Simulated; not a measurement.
# The self-interstitial C_i (6-fold void) in C (Fd-3m) at charge 0, part 2 of 2

How does the lattice of C (Fd-3m) respond to C_i (6-fold void) at charge 0, and which states lie at the filling edge? The model is a cell of 128 host atoms with 1 C put in.

Plane-wave PAW DFT, PBEsol; relaxation and single points of a defect supercell.

So far. Step 2 (Geometry, PBEsol): Among the bonds that opened: C77–C70 1.54 to 2.20 Å; C77–C78 1.54 to 2.20 Å.

## Step 3: Levels and charges at this geometry

Level of this step: plane-wave PAW DFT, PBEsol; single point of a neutral defect supercell on the structure relaxed with PBEsol.

The relaxed structure is kept and the sampling changed to a 2×2×2 shifted mesh. This run also reports how far each state near the gap is spread, and the spin density at the nuclei.

The sampling is now a 2×2×2 shifted mesh.

Contents of q0_M2.point/input.yaml:

```yaml
crystal:
  checkpoint: "../q0_M2.relax.run"
  host: checkpoint
basis:
  ecutwfc: 420
  xc_grid: 2
hamiltonian:
  xc: pbesol
kpoints:
  mp_grid: { grid: [2, 2, 2], shift: [0.5, 0.5, 0.5] }
magnetization:
  spin_polarized: true
  initial_magnetization: 2
  spin_locking: { lock_magnetization: hard }
scf:
  occupations: { method: fermi_dirac, width: 0.01 }
  max_iter: 60
output:
  forces: true
  eigenvalues: true
  charged_corrections:
    epsilon: 5.87
    static_epsilon: 5.87
    defect_position: [0.53125, 0.15625, 0.65625]
  eigenstates: { localisation: true }
  populations: true
  efg: {}
  band_densities: [{ bands: [v1, v1] }, { bands: [c1, c1] }]
  write_density: true
  write_potential: true
  volumetric_format: npy
  elf: true
checkpoint:
  read: "../q0_M2.relax.run"
  write: "../q0_M2.point.run"
  compress: false
  write_wavefunctions: false
  write_every: 100000
```

Launch:

```bash
dft run input.yaml --threads 8 --pin off --max-ram 22609MiB --backend cpu --events-out ev --progress --plain --runs-dir out
```

Numbers of over 12 decimals in the logs are rounded to 6 here.

The log of the run:

```text
[...]
Warning: at least one further symmetry operation maps every atom of the structure, as the run holds it, onto an atom to within 2.09e-5 (fractional), and is not used: no operation is sought that the atoms, as the run holds them, miss by more than 2.00e-5, [...]
crystal.checkpoint: the structure is that of <dir>, a `relax` run, at its step 15: its result, under pbesol at a charge of 0 e; 129 atoms read, 0 with a starting moment; crystal.structure_sha256 for this input is
[...]
Crystal: 129 atoms, lattice volume = 718.125 Å³
Basis set: ecut = 420 eV, 14163 PW (Γ), exchange–correlation on 144×144×144 points (8 copies of the dense FFT grid, shifted against one another)
Bands: 388, of which v1, the nominal top of the filled ones, is band 258 counted from 1 (257 counted from 0)
Symmetry: 1 space group operations
[...]
k-points: 4 of 8 (time reversal used)
[...]
Starting moments: Σ|m| = 2 μB on 129 of 129 sites; this step starts from the density that it was given
[...]
iter 1 solved again at ethr=5.50e-6 eV; its pass at ethr=3.10e-3 eV (dr2=2.84e-2 eV) is discarded
[...]
SCF iter   6: F=-31808.552614 eV  HF=-31808.552614 eV  |F-HF|=6.58e-9  |Δ(HF+E_count)|=   1.22e-8  Δρ=7.72e-7 (↑7.72e-7 ↓7.44e-7)  dr2=7.75e-9  dr2_m=3.41e-10  M=2.000 μB ∫|m|=2.056 μB  ethr=1.94e-11  ⟨swp⟩=13.2  Hψ=18516  notcnv=0
SCF 1 converged in 6 iterations: F = -31808.552614 eV  dr2 = 7.75e-9
[...]
SCF converged after 6 iterations
Stability checked in part: among states of this total moment the steps that led to this state did not find it unstable. No probe was made; neither looks for a lower state of another moment (fixed_total_moment; see scf.lower_state_search)
Magnetization: 2.0000 μB (259.0000 up, 257.0000 down)
Absolute magnetization: 2.0553 μB (∫|ρ↑−ρ↓|, with the PAW one-centre terms)
[...]
Per-site moments (μB) at R_I (Å): [(0.000124783, 0.633997), (-2.3038839342329962e-5, 0.632941), (-0.000262767, 0.633412), [... 126 left out ...]
Free energy (F): -31808.552614 eV
[...]
Internal energy: -31808.552614 eV  (E = F + TS)
E sigma→0 (E₀):  -31808.552614 eV
Fermi energy:    15.703471 (↑ 16.493155, ↓ 14.801706) eV
[...]
--- Forces (eV/Å), atoms counted from 1 ---
  atom   1  C      0.03586702     0.02925986     0.03589993
  atom   2  C     -0.03875017    -0.03412332    -0.03872872
  [... 37 atoms left out ...]
  atom  40  C     -0.01646816    -0.03667538    -0.02676539
  [... 6 atoms left out ...]
  atom  47  C      0.00315931     0.02453754     0.04506292
  atom  48  C     -0.05100344    -0.02436638    -0.03566234
  [... 21 atoms left out ...]
  atom  70  C     -0.04397821    -0.04196502    -0.04444035
  atom  71  C      0.02874207     0.03612078    -0.00026807
  atom  72  C     -0.03111033    -0.03935472    -0.03274351
  [... 4 atoms left out ...]
  atom  77  C      0.01533784     0.11775063     0.01507452
  atom  78  C     -0.06729232     0.04328483    -0.06750400
  atom  79  C      0.05616022     0.02395797     0.03887710
  [... 49 atoms left out ...]
  atom 129  C      0.09313602    -0.06392836     0.09408955
  max |Σ_I F_I| component: 1.19e-5 eV/Å
--- PAW observables at the nuclei: V_zz in 10²¹ V/m², potentials from the cell's mean, atoms counted from 1 ---
  [... 78 lines on atoms farther from the defect left out ...]
  atom  40  C  V_zz =    +0.217268   η = 0.6828   by run symmetry: allowed
            electrostatic potential = -419.228317 V   contact ρ = 859.162685 e/Å³   contact ρ_s (e/Å³): all electrons +0.046209, valence +0.045216
  [... 12 lines on atoms farther from the defect left out ...]
  atom  47  C  V_zz =    +0.334538   η = 0.0242   by run symmetry: allowed
[...]
atom  48  C  V_zz =    +0.223980   η = 0.7174   by run symmetry: allowed
[...]
atom  70  C  V_zz =    -1.288293   η = 0.6796   by run symmetry: allowed
[...]
atom  71  C  V_zz =    -0.561263   η = 0.4605   by run symmetry: allowed
[...]
atom  72  C  V_zz =    -0.387298   η = 0.7731   by run symmetry: allowed
[...]
atom  77  C  V_zz =    -2.107418   η = 0.2190   by run symmetry: allowed
[...]
atom  78  C  V_zz =    -1.248778   η = 0.6759   by run symmetry: allowed
[...]
atom  79  C  V_zz =    -0.540659   η = 0.4625   by run symmetry: allowed
[...]
atom 129  C  V_zz =    -2.107837   η = 0.2284   by run symmetry: allowed
[...]
--- Band table (eV; the first three rows and the last of 8) ---
[...]
[... further k-points left out ...]
--- Löwdin populations: 129 sites ---
  site symbol       q [e]    m [muB]
     0      C      3.9871     0.0003
     1      C      3.9873    -0.0000
  [... 37 atoms left out ...]
    39      C      3.9896     0.0024
  [... 6 atoms left out ...]
    46      C      3.9983     0.0035
    47      C      3.9896     0.0024
  [... 21 atoms left out ...]
    69      C      3.9746     0.0187
    70      C      3.9719     0.0281
    71      C      3.9937     0.0058
  [... 4 atoms left out ...]
    76      C      4.0029     0.7234
    77      C      3.9745     0.0191
    78      C      3.9719     0.0280
  [... 49 atoms left out ...]
   128      C      4.0025     0.7247
  spilling = 0.003353 (of n_electrons = 516.000000)
--- Band densities, each state counted as filled ---
  window                                       electrons  max residual (eV)  cut levels
  bands: [v1, v1]                    1.000000 + 1.000000             4.5e-4           0
  bands: [c1, c1]                    1.000000 + 1.000000             4.1e-4           0
```

Wall time 2.6 min (8 threads of Arm Neoverse V2, shared host); peak memory 9.3 GiB; 17 min of CPU time.

Under PBEsol at a 2×2×2 shifted mesh the largest force component on this structure is 0.12 eV/Å, so it isn't at rest in these settings.

From eigenstates.tsv, first k-point; energies on the run's zero. The participation number counts the atoms that a state is spread over, of 129; bands count from 0.

```
spin  band  energy (eV)  occupation  participation  largest share on  share
down   251       12.259        1.00           72.4              C129   0.05
down   252       12.281        1.00          124.4               C17   0.01
down   253       12.380        1.00          123.8               C45   0.01
down   254       12.834        1.00          127.2              C119   0.01
down   255       13.296        1.00          126.3              C119   0.01
down   256       13.386        1.00          127.8               C45   0.01
down   257       16.278        0.00            4.4               C77   0.47
down   258       16.283        0.00            4.4              C129   0.47
down   259       18.005        0.00          120.5               C72   0.01
down   260       18.061        0.00          124.3               C52   0.01
down   261       18.164        0.00          119.3              C119   0.01
  up   253       12.360        1.00          125.5              C103   0.01
  up   254       12.811        1.00          126.4              C119   0.01
  up   255       13.273        1.00          125.7              C119   0.01
  up   256       13.369        1.00          127.7               C45   0.01
  up   257       14.950        1.00            4.0               C77   0.49
  up   258       14.952        1.00            4.0              C129   0.49
  up   259       17.985        0.00          122.2               C72   0.01
  up   260       18.029        0.00          123.0               C77   0.01
  up   261       18.154        0.00          119.4              C119   0.01
  up   262       18.170        0.00          119.8                C9   0.02
  up   263       18.257        0.00          115.1                C4   0.01
```

Under PBEsol at the first k-point of a 2×2×2 shifted mesh, the highest filled state is spin up, spread over 4 of 129 atoms, and the lowest empty one, 1.33 eV above it, is spin down, spread over 4 of 129 atoms.

Valence electrons by atom (Löwdin), nearest atoms first, with the excess over far atoms of the same element, which can also hold differences between inequivalent host sites (the log counts sites from 0):

```
atom  distance from the centre (Å)  electrons  excess
C129                          0.92      4.002   0.016
 C70                          1.48      3.975  -0.012
 C78                          1.49      3.974  -0.012
 C72                          1.54      3.994   0.007
 C71                          1.55      3.972  -0.015
 C79                          1.55      3.972  -0.015
 C77                          2.07      4.003   0.016
 C47                          2.29      3.998   0.011
```

The largest moments in the atoms' spheres: C129 0.24, C77 0.24, C78 0.02, C70 0.02, C46 0.02, C76 0.02 μB.

Contact couplings A = (2/3) μ0 ge μB gN μN ρs / (2S h), for each element's most abundant magnetic isotope:

```
atom  isotope  distance from the centre (Å)  contact spin density (e/Å³)  A (MHz)
 C46      13C                          2.53                        0.257     21.4
 C76      13C                          3.11                        0.257     21.4
 C70      13C                          1.48                        0.256     21.4
 C78      13C                          1.49                        0.255     21.3
 C45      13C                          3.50                        0.212     17.6
 C75      13C                          3.94                        0.212     17.6
 C71      13C                          1.55                        0.209     17.4
C101      13C                          2.37                        0.209     17.4
 C79      13C                          1.55                        0.207     17.2
C109      13C                          2.37                        0.206     17.2
```

Spin density in the bc plane at fractional x = 0.531, through the centre, with atoms of C within 0.45 Å of it.

Ten even steps from '_' (0.00 e/Å³) to '@' (0.51 e/Å³), each cell a mean:
```
________________________________________________________
________________________________________________________
________________________________________________________
________________________________________________________
________________________________________________________
________________________________________________________
..____________..________________________________________
________________________________________________________
______..::--..__________________________________________
______..==@@++..________________________________________
________..****..________________________________________
____________..__________________________________________
__________........______________________________________
__________....__......__________________________________
____________..____....__________________________________
________________________________________________________
________________________________________________________
______________..________________________________________
________________________________________________________
________________________________________________________
________________________________________________________
________________________________________________________
________________________________________________________
________________________________________________________
```
Columns run along b (10.1 Å), rows up along c (10.1 Å). Atoms in or near the plane, at fractional coordinates: C at (0.00, 0.00), C at (0.06, 0.07), C at (0.00, 0.25), C at (0.06, 0.31), C at (0.00, 0.50), C at (0.04, 0.58), C at (0.99, 0.76), C at (0.06, 0.82), C at (0.25, 0.00), C at (0.31, 0.06), C at (0.25, 0.24), C at (0.33, 0.29), C at (0.30, 0.58), C at (0.25, 0.76) and more.

ELF in the bc plane at fractional x = 0.531, through the centre, with atoms of C within 0.45 Å of it. It is the smooth field of the valence electrons, not physical close to the nuclei.

Values, 13 rows by 16 columns, each cell a mean:
```
0.69 0.53 0.31 0.54 0.67 0.56 0.35 0.55 0.65 0.57 0.34 0.55 0.66 0.54 0.30 0.55
0.73 0.60 0.35 0.43 0.73 0.61 0.31 0.38 0.75 0.63 0.29 0.41 0.73 0.60 0.34 0.44
0.82 0.58 0.86 0.62 0.80 0.55 0.85 0.65 0.79 0.52 0.84 0.65 0.80 0.57 0.86 0.60
0.63 0.49 0.40 0.50 0.62 0.56 0.46 0.54 0.60 0.61 0.51 0.55 0.59 0.59 0.43 0.53
0.77 0.54 0.47 0.54 0.75 0.65 0.22 0.41 0.82 0.63 0.18 0.39 0.82 0.65 0.19 0.48
0.78 0.64 0.70 0.36 0.71 0.58 0.80 0.62 0.74 0.47 0.77 0.63 0.75 0.47 0.76 0.64
0.57 0.61 0.34 0.63 0.70 0.38 0.60 0.51 0.63 0.66 0.67 0.54 0.60 0.67 0.66 0.56
0.84 0.65 0.14 0.39 0.67 0.50 0.13 0.52 0.85 0.56 0.14 0.46 0.84 0.60 0.15 0.42
0.71 0.47 0.60 0.42 0.67 0.54 0.46 0.49 0.67 0.48 0.64 0.56 0.69 0.47 0.64 0.55
0.69 0.68 0.80 0.62 0.73 0.59 0.79 0.66 0.71 0.69 0.79 0.56 0.69 0.68 0.79 0.57
0.79 0.55 0.21 0.54 0.72 0.60 0.34 0.51 0.71 0.60 0.20 0.53 0.78 0.54 0.19 0.51
0.69 0.54 0.46 0.44 0.70 0.55 0.41 0.40 0.69 0.58 0.44 0.45 0.68 0.54 0.48 0.47
0.79 0.64 0.85 0.62 0.79 0.59 0.86 0.64 0.79 0.60 0.85 0.62 0.79 0.64 0.85 0.59
```
Columns run along b (10.1 Å), rows up along c (10.1 Å). Atoms in or near the plane, at fractional coordinates: C at (0.00, 0.00), C at (0.06, 0.07), C at (0.00, 0.25), C at (0.06, 0.31), C at (0.00, 0.50), C at (0.04, 0.58), C at (0.99, 0.76), C at (0.06, 0.82), C at (0.25, 0.00), C at (0.31, 0.06), C at (0.25, 0.24), C at (0.33, 0.29), C at (0.30, 0.58), C at (0.25, 0.76) and more.

Electrostatic potential energy in the bc plane at fractional x = 0.531, through the centre, with atoms of C within 0.45 Å of it. With pseudopotentials it is smooth inside the atoms' cores, unlike the true potential.

Values in eV, 13 rows by 16 columns, each cell a mean:
```
-22   8  12  -8 -24   7  11  -9 -25   7  11  -9 -23   7  12  -8
-13 -13  11  10 -12 -13  11  11 -10 -10  11  11 -14 -12  11  10
-13 -28  -4 -21 -16 -31  -4 -14 -14 -35  -4 -14 -14 -30  -6 -23
-24   8  10 -16 -28   6   9 -20 -29   5   9 -20 -29   6   9 -21
-11   0   6   5  -7  -4  12  10  -7   0  13  11  -6   0  13   9
-12 -18 -15 -42 -14 -22   1  -4 -15 -39  -1  -3 -14 -39  -2  -4
-32   7   9 -13  -7  10   7 -32 -26   1   5 -29 -29   0   5 -27
 -7   5  14  10  -1   8  14   7  -7   7  14   8  -7   6  14   9
-14 -36   3   9  -9 -29   4   9 -18 -34   4   5 -17 -35   3   6
-23  -9  -1 -25 -20 -27 -12 -22 -21 -10   0 -32 -22  -9   0 -31
-14   7  13  -2 -19   6  11   0 -20   5  13   2 -13   8  13   2
-16 -25   8  10 -14 -22   9  10 -12 -23   8  10 -16 -24   8  10
-17 -20  -4 -24 -17 -26  -5 -22 -15 -25  -7 -25 -16 -20  -4 -28
```
Columns run along b (10.1 Å; values clipped at the 3rd and 97th percentile), rows up along c (10.1 Å). Atoms in or near the plane, at fractional coordinates: C at (0.00, 0.00), C at (0.06, 0.07), C at (0.00, 0.25), C at (0.06, 0.31), C at (0.00, 0.50), C at (0.04, 0.58), C at (0.99, 0.76), C at (0.06, 0.82), C at (0.25, 0.00), C at (0.31, 0.06), C at (0.25, 0.24), C at (0.33, 0.29), C at (0.30, 0.58), C at (0.25, 0.76) and more.

## Step 4: Summary of results

```json
{
  "charge": "0",
  "total moment": "2.00 μB, locked in the input",
  "energy gained in the first finished relaxation of this state as set up": "16.49 eV, from the start as set up",
  "largest displacement from the places given at the start": "0.92 Å",
  "neighbours of C129": "C 1.30, C 1.40, C 1.41, C 2.19, C 2.19, C 2.19, C 2.19, C 2.20, C 2.20 Å",
  "highest filled state at the first k-point": "spin up, spread over 4 of 129 atoms",
  "lowest empty state at the first k-point": "1.33 eV above it, spin down, spread over 4 of 129 atoms",
  "largest contact hyperfine coupling": "21 MHz (13C, C46)"
}
```

**Reading.** At charge 0 the cell relaxes by 16.49 eV from its start (a figure that depends in part on that start) in its first finished relaxation; after the last one (PBEsol) atoms stand up to 0.92 Å from the places given at the start; at the first k-point the highest filled state is spread over 4 of 129 atoms and the lowest empty one lies 1.33 eV above it. place-levels (PBEsol) holds charge 0 at 2 μB (lowest) and 0 μB (0.22 eV over the lowest), and puts (+1/0) at 0.85 eV and (0/−1) at 3.23 eV above the valence top, with a gap of 4.02 eV. The energy fell by 16.491 eV from the randomly displaced start; against the sites as typed, C129 ends farthest off, by 0.92 Å, once the mean shift is taken out. C129 ends 0.92 Å from where it was put, so the defect's name tells the start alone. Keep in mind: PBEsol makes the gap too small and tends to spread out bound carriers; force components of up to 0.12 eV/Å remain in a run at the final settings.

[Logs are printed without paths, hosts, clocks, repeated set-up lines and the standing remarks that a program may print on its own settings, such as how far it seeks lower states.]

[Hosts, paths, dates, database ids (printed as entryN), source tags and the programs' standing remarks are cut or masked in the printed files.]

[A defect's name tells the site on which it was built; relaxed atoms can leave that site.]

[For some hosts the program warned that the k-mesh of the response run may be too coarse for force constants and the static dielectric constant; such warnings are not shown here.]
